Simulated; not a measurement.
**Phonons of AlAu (Pm-3m) against volume**

Aim: how the phonons of AlAu (Pm-3m) shift with volume, and the thermal expansion that follows.

Main program and level: unnamed code; DFT PBEsol, scalar-relativistic, plane waves, PAW; PAW set soft_1.

Most raw output is cut from this account.

## Step 1: The starting structure

Symmetry: Pm-3m, No. 221, cubic system. Conventional cell: a = 3.177 Å, b = 3.177 Å, c = 3.177 Å, α = 90.00°, β = 90.00°, γ = 90.00°. Nearest to Al lie 8 Au at 2.75 Å. Au has 8 Al at 2.75 Å nearest. Farther neighbours are not listed.

## Step 2: Response at finite wavevector

The cell comes from relaxations at this level that are not shown. Stability and thermal properties need the whole zone. Linear response on a 4×4×4 q mesh gives force constants as far as a supercell of that size would.

Contents of input.yaml:

```yaml
crystal:
  lattice:
    - [3.1773803787, 0.0, 0.0]
    - [0.0, 3.1773803787, 0.0]
    - [0.0, 0.0, 3.1773803787]
  atoms:
    - { symbol: Al, position: [0.0, 0.0, 0.0] }
    - { symbol: Au, position: [0.5, 0.5, 0.5] }
kpoints:
  mp_grid: { grid: [16, 16, 16] }
hamiltonian:
  xc: pbesol
  pseudopotentials: { kind: paw, paw: { folder: soft_1 }, xc_functional: pbe }
scf:
  occupations: { method: methfessel_paxton, width: 0.2 }
output:
  eigenvalues: true
phonons:
  method: dfpt
  qmesh: [4, 4, 4]
  temperatures: { t_max: 1000, t_step: 50 }
  qpath:
    path:
      - [[0.0, 0.0, 0.0], [0.0, 0.5, 0.0], [0.5, 0.5, 0.0], [0.0, 0.0, 0.0], [0.5, 0.5, 0.5], [0.0, 0.5, 0.0]]
      - [[0.5, 0.5, 0.5], [0.5, 0.5, 0.0]]
    npoints: 10
```

Launch:

```sh
> dft run input.yaml --threads 4 --pin off --max-ram 10240MiB --backend cpu --events-out ev --progress --plain --runs-dir out
```

Run time: 3.6 min. Hardware: 4 threads of Intel Xeon 6975P-C (Granite Rapids), shared host; peak memory 2.5 GiB; 14 min of CPU time.

This step gave:

| Item | Value |
| --- | --- |
| volume per atom | 16.04 Å³ |
| gap on the k-mesh | 0 eV |
| sum-rule residual before enforcement | 1.26e-4 eV/Å² |
| lowest frequency on the path | -42.52 cm⁻¹ |
| point group | m-3m |
| highest frequency on the path or at a solved wavevector | 283.2 cm⁻¹ |
| highest optical mode at the zone centre (no LO-TO term) | 158.2 cm⁻¹ |
| lowest optical zone-centre mode | 158.2 cm⁻¹ |
| lowest mode on the q mesh (acoustic modes at Γ apart) | -42.52 cm⁻¹ |

Frequencies (cm⁻¹) solved at each irreducible wavevector; negative means imaginary. Frequencies by wavevector, by row:

| q in reciprocal lattice units | star | mode 1 | mode 2 | mode 3 | mode 4 | mode 5 | mode 6 |
| --- | --- | --- | --- | --- | --- | --- | --- |
| 0 0 0 | 1 | 0 | 0 | 0 | 158.2 | 158.2 | 158.2 |
| 0 0 0.25 | 6 | 22.7 | 22.7 | 64.9 | 170.9 | 170.9 | 225 |
| 0 0 -0.5 | 3 | 30.9 | 30.9 | 79.7 | 178.6 | 178.6 | 283.2 |
| 0 0.25 0.25 | 12 | -10.8 | 26 | 68.6 | 172.9 | 201.2 | 240.2 |
| 0 0.25 -0.5 | 12 | 20.2 | 49.1 | 49.3 | 172.5 | 212.1 | 256.5 |
| 0 -0.5 -0.5 | 3 | -42.5 | -42.5 | -23.1 | 163.8 | 234.7 | 234.7 |
| 0.25 0.25 0.25 | 8 | 39.4 | 39.4 | 49 | 200.4 | 200.4 | 230.8 |
| 0.25 0.25 -0.5 | 12 | 32.5 | 34.8 | 54.6 | 200.8 | 207.1 | 237.9 |
| 0.25 -0.5 -0.5 | 6 | 36.6 | 36.6 | 58.3 | 197.3 | 226.9 | 226.9 |
| -0.5 -0.5 -0.5 | 1 | 69.4 | 69.4 | 69.4 | 219.9 | 219.9 | 219.9 |

Symmetry leaves 10 wavevectors to solve. The lowest mode among them, the acoustic zeros apart, lies at q = (0, -0.5, -0.5) and is imaginary, 42.5i cm⁻¹, so the energy falls along it.

## Step 3: Relaxing at another volume, volume ratio 0.97

The volume is scaled by 0.97 and held; symmetry leaves nothing to relax, so this is a single point. The modes can then be followed against volume.

input.yaml, the sections that differ from step 2:

```yaml
crystal:
  lattice:
    - [3.145283433, 0.0, 0.0]
    - [0.0, 3.145283433, 0.0]
    - [0.0, 0.0, 3.145283433]
  atoms:
    - { symbol: Al, position: [0.0, 0.0, 0.0] }
    - { symbol: Au, position: [0.5, 0.5, 0.5] }
output:
  forces: true
  stress: true
  eigenvalues: true
# kpoints, hamiltonian, scf: as in step 2
# phonons: removed
```

Wall time 0.83 s (4 threads); peak memory 0.43 GiB.

Numbers from this step:

```
pressure        : 4.227 GPa
volume per atom : 15.56 Å³
```

The run ends at a pressure of 4.23 GPa.

## Step 4: Phonons at the other volume, volume ratio 0.97

The phonons are repeated at this volume on the same k and q meshes.

input.yaml, the sections that differ from step 3:

```yaml
output:
  eigenvalues: true
phonons:
  method: dfpt
  qmesh: [4, 4, 4]
  temperatures: { t_max: 1000, t_step: 50 }
  qpath:
    path:
      - [[0.0, 0.0, 0.0], [0.0, 0.5, 0.0], [0.5, 0.5, 0.0], [0.0, 0.0, 0.0], [0.5, 0.5, 0.5], [0.0, 0.5, 0.0]]
      - [[0.5, 0.5, 0.5], [0.5, 0.5, 0.0]]
    npoints: 10
# crystal, kpoints, hamiltonian, scf: as in step 3
```

It took 3.5 min on 4 threads; peak memory 2.5 GiB.

Numbers from this step:

| Item | Value |
| --- | --- |
| sum-rule residual before enforcement | 1.19e-4 eV/Å² |
| lowest frequency on the path | -44.22 cm⁻¹ |
| highest frequency on the path or at a solved wavevector | 301.5 cm⁻¹ |
| highest optical mode at the zone centre (no LO-TO term) | 177.4 cm⁻¹ |
| lowest optical zone-centre mode | 177.4 cm⁻¹ |
| lowest mode on the q mesh (acoustic modes at Γ apart) | -44.22 cm⁻¹ |

Frequencies (cm⁻¹) solved at each irreducible wavevector; negative means imaginary. Frequencies by wavevector, by row:

| q in reciprocal lattice units | star | mode 1 | mode 2 | mode 3 | mode 4 | mode 5 | mode 6 |
| --- | --- | --- | --- | --- | --- | --- | --- |
| 0 0 0 | 1 | 0 | 0 | 0 | 177.4 | 177.4 | 177.4 |
| 0 0 0.25 | 6 | 28.5 | 28.5 | 71.1 | 189.7 | 189.7 | 242.1 |
| 0 0 -0.5 | 3 | 39 | 39 | 88.7 | 197.5 | 197.5 | 301.5 |
| 0 0.25 0.25 | 12 | -12.1 | 33.7 | 76.1 | 191.6 | 220.3 | 258.1 |
| 0 0.25 -0.5 | 12 | 31 | 53.8 | 55.7 | 191 | 231.1 | 275.1 |
| 0 -0.5 -0.5 | 3 | -44.2 | -44.2 | 4.9 | 182.5 | 254.3 | 254.3 |
| 0.25 0.25 0.25 | 8 | 44.5 | 44.5 | 56.5 | 219.3 | 219.3 | 249.2 |
| 0.25 0.25 -0.5 | 12 | 37.2 | 41.7 | 61.4 | 218.8 | 225.9 | 257.4 |
| 0.25 -0.5 -0.5 | 6 | 41.7 | 41.7 | 65.2 | 215.2 | 245.2 | 245.2 |
| -0.5 -0.5 -0.5 | 1 | 75.6 | 75.6 | 75.6 | 236.5 | 236.5 | 236.5 |

The highest optical mode at the zone centre (no LO-TO term) is 177.4 cm⁻¹, +19.2 cm⁻¹ against the base run.

## Step 5: Relaxing at another volume, volume ratio 1.03

The volume is scaled by 1.03 and held; symmetry leaves nothing to relax, so this is a single point. The modes can then be followed against volume.

input.yaml, the sections that differ from step 4:

```yaml
crystal:
  lattice:
    - [3.2088416365, 0.0, 0.0]
    - [0.0, 3.2088416365, 0.0]
    - [0.0, 0.0, 3.2088416365]
  atoms:
    - { symbol: Al, position: [0.0, 0.0, 0.0] }
    - { symbol: Au, position: [0.5, 0.5, 0.5] }
output:
  forces: true
  stress: true
  eigenvalues: true
# kpoints, hamiltonian, scf: as in step 4
# phonons: removed
```

Run time: 0.79 s. Hardware: 4 threads; peak memory 0.41 GiB; 2.5 s of CPU time.

This step gave:

```yaml
pressure: -3.494 GPa
volume_per_atom: 16.52 Å³
```

The run ends at a pressure of -3.49 GPa.

## Step 6: Phonons at the other volume, volume ratio 1.03

Changes to input.yaml since step 5:

```diff
@@ -16,4 +16,11 @@
 output:
-  forces: true
-  stress: true
   eigenvalues: true
+phonons:
+  method: dfpt
+  qmesh: [4, 4, 4]
+  temperatures: { t_max: 1000, t_step: 50 }
+  qpath:
+    path:
+      - [[0.0, 0.0, 0.0], [0.0, 0.5, 0.0], [0.5, 0.5, 0.0], [0.0, 0.0, 0.0], [0.5, 0.5, 0.5], [0.0, 0.5, 0.0]]
+      - [[0.5, 0.5, 0.5], [0.5, 0.5, 0.0]]
+    npoints: 10
```

The job ended after 3.6 min (4 threads; peak memory 2.6 GiB).

Numbers from this step:

* sum-rule residual before enforcement: 1.08e-4 eV/Å²
* lowest frequency on the path: -40.61 cm⁻¹
* highest frequency on the path or at a solved wavevector: 265.7 cm⁻¹
* highest optical mode at the zone centre (no LO-TO term): 139.0 cm⁻¹
* lowest optical zone-centre mode: 139.0 cm⁻¹
* lowest mode on the q mesh (acoustic modes at Γ apart): -40.61 cm⁻¹

The highest optical mode at the zone centre (no LO-TO term) is 139.0 cm⁻¹, -19.2 cm⁻¹ against the base run.

## Step 7: Grüneisen parameters

The Grüneisen parameter of a mode is minus the logarithmic change of its frequency with volume, −d ln ω / d ln V; weighted by heat capacity it gives the expansion.

This step gave:

* bulk modulus: 128.7 GPa

Phonon branches along the path, in cm⁻¹:

| point | branch 1 | branch 2 | branch 3 | branch 4 | branch 5 | branch 6 |
| --- | --- | --- | --- | --- | --- | --- |
| Γ | 0 | 0 | 0 | 158 | 158 | 158 |
| halfway | 23 | 23 | 65 | 171 | 171 | 225 |
| X | 31 | 31 | 80 | 178 | 178 | 283 |
| halfway | 20 | 49 | 49 | 172 | 212 | 256 |
| M | -42 | -42 | -23 | 164 | 235 | 235 |
| halfway | -11 | 26 | 69 | 173 | 201 | 240 |
| Γ | 0 | 0 | 0 | 158 | 158 | 158 |
| halfway | 39 | 39 | 49 | 200 | 200 | 231 |
| R | 69 | 69 | 69 | 220 | 220 | 220 |
| halfway | 32 | 35 | 55 | 201 | 207 | 238 |
| X | 31 | 31 | 80 | 178 | 178 | 283 |
| jump to R | 69 | 69 | 69 | 220 | 220 | 220 |
| halfway | 37 | 37 | 58 | 197 | 227 | 227 |
| M | -42 | -42 | -23 | 164 | 235 | 235 |

The same for volume x 0.97:

| point | branch 1 | branch 2 | branch 3 | branch 4 | branch 5 | branch 6 |
| --- | --- | --- | --- | --- | --- | --- |
| Γ | 0 | 0 | 0 | 177 | 177 | 177 |
| X | 39 | 39 | 89 | 198 | 198 | 302 |
| M | -44 | -44 | 5 | 182 | 254 | 254 |
| Γ | 0 | 0 | 0 | 177 | 177 | 177 |
| R | 76 | 76 | 76 | 236 | 236 | 236 |
| X | 39 | 39 | 89 | 198 | 198 | 302 |
| R | 76 | 76 | 76 | 236 | 236 | 236 |
| M | -44 | -44 | 5 | 182 | 254 | 254 |

The same for volume x 1.03:

| point | branch 1 | branch 2 | branch 3 | branch 4 | branch 5 | branch 6 |
| --- | --- | --- | --- | --- | --- | --- |
| Γ | 0 | 0 | 0 | 139 | 139 | 139 |
| X | 22 | 22 | 71 | 160 | 160 | 266 |
| M | -41 | -41 | -32 | 145 | 216 | 216 |
| Γ | 0 | 0 | 0 | 139 | 139 | 139 |
| R | 63 | 63 | 63 | 204 | 204 | 204 |
| X | 22 | 22 | 71 | 160 | 160 | 266 |
| R | 63 | 63 | 63 | 204 | 204 | 204 |
| M | -41 | -41 | -32 | 145 | 216 | 216 |

## Step 8: Outcome

- bulk modulus: 129 GPa

What this shows: No expansion is given, because modes are imaginary at one volume or more. The highest optical mode at Γ goes from 177 to 139 cm⁻¹ as the cell grows, a Grüneisen parameter of 4.06. Branches are matched by rank, so values near crossings are rough. With no gap, or one that is small against the smearing, the frequencies hang on the k mesh and the smearing, most of all near Kohn anomalies. Spin-orbit coupling is left out, which can matter for the heavy elements here. The PAW files were made for PBE and serve the other functionals too.

[Logs are printed without paths, hosts, clocks, repeated set-up lines and the standing remarks that a program may print on its own settings, such as how far it seeks lower states.]

[Hosts, paths, dates, database ids (printed as entryN), source tags and the programs' standing remarks are cut or masked in the printed files.]
